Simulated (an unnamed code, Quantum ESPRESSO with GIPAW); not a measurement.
# CSO: working out the 17O quadrupolar coupling

A plane-wave PAW calculation (PBEsol, the unnamed code) gives this electric field gradient, in 10²¹ V/m² and Cartesian axes, at one O site of CSO (atom 2; bound to C; site symmetry 3m):

```
     -1.8288        0.0000        0.0000
      0.0000       -1.8288        0.0000
      0.0000        0.0000        3.6576
```

17O has spin 5/2, Q = -0.02558 barn and |γ|/2π = 5.7742 MHz/T. The cell is the R3m form of a database entry, atoms relaxed, static and at 0 K. The PAW files were made for PBE.

**Task.** Find C_Q, η_Q and ν_Q, and the shift and width of the central transition under fast MAS at 14.1 T and 18.8 T.

1. The tensor is symmetric and traceless. Its eigenvalues, ordered by size, are V_xx = -1.8288, V_yy = -1.8288 and V_zz = 3.6576.

2. η_Q = (V_xx − V_yy)/V_zz = 0.000.

3. C_Q = eQV_zz/h. One unit of 10²¹ V/m² with one barn gives 24.18 MHz, so C_Q = 24.18 × −0.02558 × 3.6576 = -2.262 MHz. A spectrum shows its size, not its sign.

4. ν_Q = 3C_Q/[2I(2I−1)] = 0.339 MHz in size, and P_Q = |C_Q|√(1 + η²/3) = 2.262 MHz.

5. The resonances lie at ν0 = 81.42 and 108.56 MHz, so ν_Q/ν0 is 0.004 at most and second order holds. The centre of gravity moves by δ_Q = −(3/40)(P_Q/ν0)² F × 10⁶ ppm, with F = [I(I+1) − 3/4]/[I²(2I−1)²] = 0.08: -4.63 ppm at 14.1 T and -2.61 ppm at 18.8 T.

6. Summing the second-order term over orientations gives a full width of 9.92 ppm (0.81 kHz) and 5.58 ppm (0.61 kHz). In ppm both fall as 1/B²: (14.1/18.8)² = 0.562. The spinning rate must pass the static width for this shape to show cleanly.

Run time: 0.56 s on 4 threads of Intel Xeon Platinum 8259CL at 2.50GHz (Skylake/Cascade Lake), shared host (unnamed code, SCF and fields at the nuclei, PBEsol, CSO, 3 atoms, k-mesh 4×4×4, cutoff 420 eV).

[Banner, clock, file and message-heading lines were taken out of the pw.x and gipaw.x logs.]

[Logs are printed without paths, hosts, clocks, repeated set-up lines and the standing remarks that a program may print on its own settings, such as how far it seeks lower states.]

[Hosts, paths, dates, database ids (printed as entryN), source tags and the programs' standing remarks are cut or masked in the printed files.]

[This study's Quantum ESPRESSO runs used a patched development version (8.0dev).]
